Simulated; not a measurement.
# Magnetic state of Mn3SnN from several starts, part 2 of 2

Does Mn3SnN prefer parallel or opposed moments?

Plane-wave spin-polarised DFT; first run at LDA; each input names its own settings.

So far, largest site moment (μB): step 2 (run 1 (ferro +++)) 1.70; step 3 (ferrimagnetic, start moments [3.5, 3.5, -3.5, 0.0, 0.0] μB …) 2.41.

## 4. Run 3 (antiferro q=(0,0,1/2) +−+−+−)

Level of this step: LDA; plane-wave spin-polarised DFT, collinear, default PAW files, self-consistent single point.

Wavevectors q are in fractions of the reciprocal vectors of the first cell as typed.

This order needs a doubled cell of 10 atoms.

The input, input.yaml:

```yaml
crystal:
  lattice:
    - [4.06, 0.0, 0.0]
    - [0.0, 4.06, 0.0]
    - [0.0, 0.0, 8.12]
  atoms:
    - { symbol: Mn, position: [0.0, 0.5, 0.25], spin: 3.5 }
    - { symbol: Mn, position: [0.0, 0.5, 0.75], spin: -3.5 }
    - { symbol: Mn, position: [0.5, 0.0, 0.25], spin: 3.5 }
    - { symbol: Mn, position: [0.5, 0.0, 0.75], spin: -3.5 }
    - { symbol: Mn, position: [0.5, 0.5, 0.0], spin: 3.5 }
    - { symbol: Mn, position: [0.5, 0.5, 0.5], spin: -3.5 }
    - { symbol: Sn, position: [0.0, 0.0, 0.0] }
    - { symbol: Sn, position: [0.0, 0.0, 0.5] }
    - { symbol: "N", position: [0.5, 0.5, 0.25] }
    - { symbol: "N", position: [0.5, 0.5, 0.75] }
magnetization:
  spin_polarized: true
kpoints:
  mp_grid: { grid: [10, 10, 5] }
hamiltonian:
  xc: lda
scf:
  occupations: { method: fermi_dirac, width: 0.05 }
  lower_state_search: "off"
checkpoint:
  write: ground.run
  compress: false
  write_wavefunctions: false
  write_every: 100000
```

Started as:

```console
$ dft run input.yaml --threads 4 --pin off --max-ram 8192MiB --backend cpu --events-out ev --progress --plain --runs-dir out
```

Numbers of over 12 decimals in the logs are rounded to 6 here.

What it wrote:

```text
[...]
Crystal: 10 atoms, lattice volume = 133.847 Å³
Basis set: ecut = 420 eV, 2635 PW (Γ)
Bands: 90, of which v1, the nominal top of the filled ones, is band 64 counted from 1 (63 counted from 0)
Symmetry: 8 space group operations
[...]
k-points: 63 of 500 (time reversal used)
[...]
Starting moments: Σ|m| = 21 μB on 6 of 10 sites
[...]
Per-site moments (μB) at R_I (Å): [(2.211722, 0.837375), (-2.211722, 0.837375), (2.211722, 0.837375), (-2.211722, 0.837375), (2.195682, 0.837375), (-2.195682, 0.837375), (-0.024185, 1.184227), (0.024185, 1.184227), (-0.051715, 0.837375), (0.051715, 0.837375)]
Free energy (F): -35554.612380 eV
[...]
Internal energy: -35554.525032 eV  (E = F + TS)
E sigma→0 (E₀):  -35554.568706 eV
Entropy (-TS):   -0.087348 eV (-8.735 meV/atom)
Fermi energy:    15.370762 eV
[...]
[key lines of the parts left out:]
SCF converged after 15 iterations
Magnetization: 0.0000 μB (64.0000 up, 64.0000 down)
```

Run time: 23 s. Hardware: 4 threads of Intel Xeon Platinum 8488C (Sapphire Rapids), shared host; peak memory 1.2 GiB.

Site moment by atom:

```tsv
atom	site moment (μB)
Mn1	2.21
Mn2	-2.21
Mn3	2.21
Mn4	-2.21
Mn5	2.20
Mn6	-2.20
Sn7	-0.02
Sn8	0.02
N9	-0.05
N10	0.05
```

The run ends antiferromagnetic, with moments up to 2.21 μB, 43.5 meV an atom below the first run in free energy.

## 5. Order 4, typed as antiferro q=(0,0,1/2) +−−++−

A self-consistent run from these starting moments shows which magnetic state they lead to.

This order needs a doubled cell of 10 atoms.

input.yaml: that of step 4 with these lines changed.

```diff
@@ -8,4 +8,4 @@
     - { symbol: Mn, position: [0.0, 0.5, 0.75], spin: -3.5 }
-    - { symbol: Mn, position: [0.5, 0.0, 0.25], spin: 3.5 }
-    - { symbol: Mn, position: [0.5, 0.0, 0.75], spin: -3.5 }
+    - { symbol: Mn, position: [0.5, 0.0, 0.25], spin: -3.5 }
+    - { symbol: Mn, position: [0.5, 0.0, 0.75], spin: 3.5 }
     - { symbol: Mn, position: [0.5, 0.5, 0.0], spin: 3.5 }
```

What it wrote:

```text
[...]
Crystal: 10 atoms, lattice volume = 133.847 Å³
Basis set: ecut = 420 eV, 2635 PW (Γ)
Bands: 90, of which v1, the nominal top of the filled ones, is band 64 counted from 1 (63 counted from 0)
Symmetry: 8 space group operations
[...]
k-points: 63 of 500 (time reversal used)
[...]
Starting moments: Σ|m| = 21 μB on 6 of 10 sites
[...]
Free energy (F): -35554.866633 eV
[...]
Internal energy: -35554.773869 eV  (E = F + TS)
E sigma→0 (E₀):  -35554.820251 eV
Entropy (-TS):   -0.092764 eV (-9.276 meV/atom)
Fermi energy:    15.351004 eV
[...]
[key lines of the parts left out:]
SCF converged after 16 iterations
Magnetization: 0.0000 μB (64.0000 up, 64.0000 down)
```

Run time: 21 s. Hardware: 4 threads; peak memory 1.2 GiB; 80 s of CPU time.

The run ends antiferromagnetic, with moments up to 2.28 μB, 68.9 meV an atom below the first run in free energy.

## 6. The states side by side

Lowest of the starts tried; no proof of the ground state. Ranking, by row:

```tsv
typed order	final state	order kept	energy over the lowest (meV an atom)	energy (meV a magnetic atom)	largest moment (μB)	net moment (μB a cell)	atoms
ferri ++-	ferrimagnetic	yes	0	0	2.415	2.597	5
antiferro q=(0,0,1/2) +--++-	antiferromagnetic	yes	10.26	17.11	2.282	0	10
antiferro q=(0,0,1/2) +-+-+-	antiferromagnetic	yes	35.69	59.48	2.212	0	10
ferro +++	ferromagnetic	yes	79.17	132	1.695	5.419	5
```

## 7. Do the couplings give these energies?

Couplings from a run on the lowest state (constrained moments), the nearest shells, then any above a tenth of the largest J:

```tsv
pair	distance (Å)	mean J (meV)	range within the shell (meV)
Mn–Mn	2.87	-12.7	26
Mn–Mn	4.06	3.22	24
Mn–Mn	4.97	-1.45	0.41
Mn–Mn	5.74	2.28	13
Mn–Mn	6.42	-0.951	1.2
Mn–Mn	7.03	-0.236	0.20
Mn–Mn	7.60	0.179	0.17
Mn–Mn	8.12	-1.12	5.2
```

With E = −Σ J e·e over ordered pairs, summed pair by pair out to 8.61 Å, the orders cost (meV a magnetic atom):

```tsv
typed order	self-consistent	from the couplings
ferri ++-	0.0	0.0
antiferro q=(0,0,1/2) +--++-	17.1	-109.8
antiferro q=(0,0,1/2) +-+-+-	59.5	49.5
ferro +++	132.0	78.4
```

## 8. Outcome

| Quantity | Value |
| --- | --- |
| lowest state found | ferrimagnetic (typed ferri ++−) |
| largest site moment in that state | 2.41 μB |
| net moment a cell in that state | 2.6 μB |
| next state | antiferromagnetic, 17.1 meV a magnetic atom higher |

What this shows: Of the runs that finished, the ferrimagnetic state from the start «ferri ++−» lies lowest, with moments up to 2.41 μB, 17 meV a magnetic atom below the next, an antiferromagnetic state. A coupling run on the lowest state with moments reads a negative rotation (-749 meV a cell at q = (0.00, 0.00, 0.00) of its cell, a point of a coarse mesh), so another order, collinear or not, may lie lower; for orders in the ranking the self-consistent energies outweigh this reading. The couplings rank the orders otherwise than the self-consistent runs; why was not tested.

**Limits.** Only free energies at a smearing of 0.05 eV are compared; with states at the Fermi level the differences shift at zero width. Only 4 distinct end states were reached, which is no proof of the ground state: further patterns and wavevectors are not in the ranking. The cell is a database entry; whether it is the phase that this substance takes at low temperature was not checked, so the results belong to this structure alone. The program's own search for lower states was off in the run that this rests on.

[Logs and program files are shortened in this print: banners, set-up blocks, solver, clock and traceback lines can be left out without a mark of their own.]

[Logs are printed without paths, hosts, clocks, repeated set-up lines and the standing remarks that a program may print on its own settings, such as how far it seeks lower states.]

[Hosts, paths, dates, database ids (printed as entryN), source tags and the programs' standing remarks are cut or masked in the printed files.]

[Where a cell is said to come from a database of computed structures, the database is the Materials Project.]
